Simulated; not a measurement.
# Second-order optical response of BP

How strongly does BP double the frequency of light?

Program: an electronic-structure code. Level of theory: DFT, PBE, plane-wave PAW, default files, scalar-relativistic, independent-particle optical response without local fields. Results are calculated unless marked as measured.

Report form: the programs' logs are mostly left out.

**1. The starting structure**

It takes space group F-43m (No. 216, cubic). Conventional cell: a = 4.538 Å, b = 4.538 Å, c = 4.538 Å, α = 90.00°, β = 90.00°, γ = 90.00°. Nearest to P lie 4 B at 1.97 Å. B has 4 P at 1.97 Å nearest. Farther neighbours are not listed.

**2. Ground state and bands**

First the ground state: is it a metal or has it a gap?

This step: DFT, PBE, plane-wave PAW, default files, scalar-relativistic, ground state.

Input file input.yaml:

```yaml
crystal:
  lattice:
    - [0.0, 2.269, 2.269]
    - [2.269, 0.0, 2.269]
    - [2.269, 2.269, 0.0]
  atoms:
    - { symbol: P, position: [0.75, 0.75, 0.75] }
    - { symbol: B, position: [0.0, 0.0, 0.0] }
kpoints:
  mp_grid: { grid: [8, 8, 8] }
  band_path:
    path:
      - [[0.0, 0.0, 0.0], [0.5, 0.0, 0.5], [0.5, 0.25, 0.75], [0.375, 0.375, 0.75], [0.0, 0.0, 0.0], [0.5, 0.5, 0.5], [0.625, 0.25, 0.625], [0.5, 0.25, 0.75], [0.5, 0.5, 0.5], [0.375, 0.375, 0.75]]
      - [[0.625, 0.25, 0.625], [0.5, 0.0, 0.5]]
    npoints: 6
scf:
  occupations: { method: fermi_dirac, width: 0.05 }
  n_extra_bands: 6
hamiltonian:
  xc: pbe
  pseudopotentials: { kind: paw }
output:
  forces: true
  stress: true
  populations: true
  write_bands: true
  write_density: true
  write_potential: true
  elf: true
  volumetric_format: npy
```

Launch:

```
$ dft run input.yaml --threads 4 --pin off --max-ram 8192MiB --backend cpu --events-out ev --progress --plain --runs-dir out
```

Elapsed: 1.3 s, on 4 threads of Intel Xeon 6975P-C (Granite Rapids), shared host; peak memory 0.35 GiB.

This step gave:

| Item | Value |
| --- | --- |
| free energy | -912.4446 eV |
| Fermi energy | 9.881 eV |
| gap by band count | 1.273 eV |
| electrons | 8 |
| symmetry operations | 24 |
| pressure | 1.147 GPa |
| volume | 23.36 Å³ |
| gap on the path | 1.239 eV |
| least direct gap on the path | 3.404 eV |

There is a gap, 1.24 eV on the path. The cell is left with a pressure of 1.1 GPa, as it stands unrelaxed at this level.

**3. Spectrum**

The spectrum is a sum over vertical transitions between filled and empty bands at the fixed density, so many empty bands are needed.

This step: DFT, PBE, plane-wave PAW, default files, scalar-relativistic, independent-particle optical response without local fields.

input.yaml, the sections that differ from step 2:

```yaml
kpoints:
  mp_grid: { grid: [8, 8, 8] }
scf:
  occupations: { method: fixed }
output:
  optics:
    e_range: [0, 20]
    de: 0.05
    sigma: 0.1
    nscf_kmesh: { grid: [10, 10, 10] }
    bands: { spectra_wanted_up_to: 20 }
# crystal, hamiltonian: as in step 2
```

Elapsed: 1.6 s, on 4 threads; peak memory 0.52 GiB; 5.5 s of CPU time.

This step gave:

* electronic dielectric constant ε∞, mean over x, y and z (by symmetry where fewer were run): 9.493
* absorption onset, first axis (α over 10⁴ cm⁻¹, or the direct gap if that lies higher): 3.404 eV
* main peak of Im epsilon, first axis: 5.839 eV
* photocurrent from vertical transitions in a film 500 nm thick on a perfect mirror (two passes), AM1.5G, no front reflection, all carriers collected: 0.5940 mA/cm²
* least direct gap on the mesh: 3.404 eV
* bands summed: 17
* spectra valid up to: 26.91 eV
* program's estimate of the k-sum error in Im epsilon: 0.25 %
* electrons in the f-sum: 6.963

The Im ε, any direction has structure finer than the step of the table below, so its rows give means over 1 eV, whole bins alone (the curve runs from 0 to 20 eV). Peaks (eV: height): 5.8: 49.8.

The Im ε, any direction by photon energy; means over each step:

```csv
photon energy (eV),"Im ε, any direction"
2,0
3,0.181
4,4.88
5,11.8
6,31.7
7,13.0
8,7.53
9,4.75
10,3.00
11,2.29
12,1.71
13,1.24
14,0.961
15,0.739
16,0.578
17,0.429
18,0.355
19,0.301
```

**4. Second-order susceptibility**

Perturbation theory gives the static χ(2) as a third derivative of the energy, with local fields and without empty bands; it vanishes with a centre of inversion.

This step: DFT, PBE, plane-wave PAW, default files, scalar-relativistic, static second-order response by perturbation theory.

input.yaml, the sections that differ from step 3:

```yaml
dielectric:
  raman: true
# crystal, kpoints, scf, hamiltonian: as in step 3
# output: removed
```

The job ended after 10 s (4 threads; peak memory 0.63 GiB; 37 s of CPU time).

Read-outs, printed or worked out from the files:

| Item | Value |
| --- | --- |
| largest chi(2) component at low energy | 24.53 pm/V |

Static second-order susceptibility; symmetry ties some of these components together. Chi2, by row:

```csv
component,χ(2) (pm/V),d (pm/V)
xyz,24.53,12.26
```

**5. Summary of results**

```json
{
  "gap on the path": "1.24 eV",
  "least direct gap on the path": "3.40 eV",
  "electronic dielectric constant ε∞, mean over x, y and z (by symmetry where fewer were run) (independent particles)": "9.49",
  "absorption onset, first axis (α over 10⁴ cm⁻¹, or the direct gap if that lies higher)": "3.40 eV",
  "main peak of Im epsilon, first axis": "5.84 eV",
  "photocurrent from vertical transitions in a film 500 nm thick on a perfect mirror (two passes), AM1.5G, no front reflection, all carriers collected": "0.594 mA/cm²",
  "largest chi(2) component at low energy (second-order susceptibility)": "24.5 pm/V"
}
```

The largest component at low energy is 24.5 pm/V. In the base spectrum excitons and phonon-assisted transitions are missing, and so are local fields; PBE gaps are as a rule too small, which pulls the onset down and ε∞ up. In the base run ε includes the program's bounded estimate of what the bands above those summed add.

[Logs are printed without paths, hosts, clocks, repeated set-up lines and the standing remarks that a program may print on its own settings, such as how far it seeks lower states.]

[Hosts, paths, dates, database ids (printed as entryN), source tags and the programs' standing remarks are cut or masked in the printed files.]
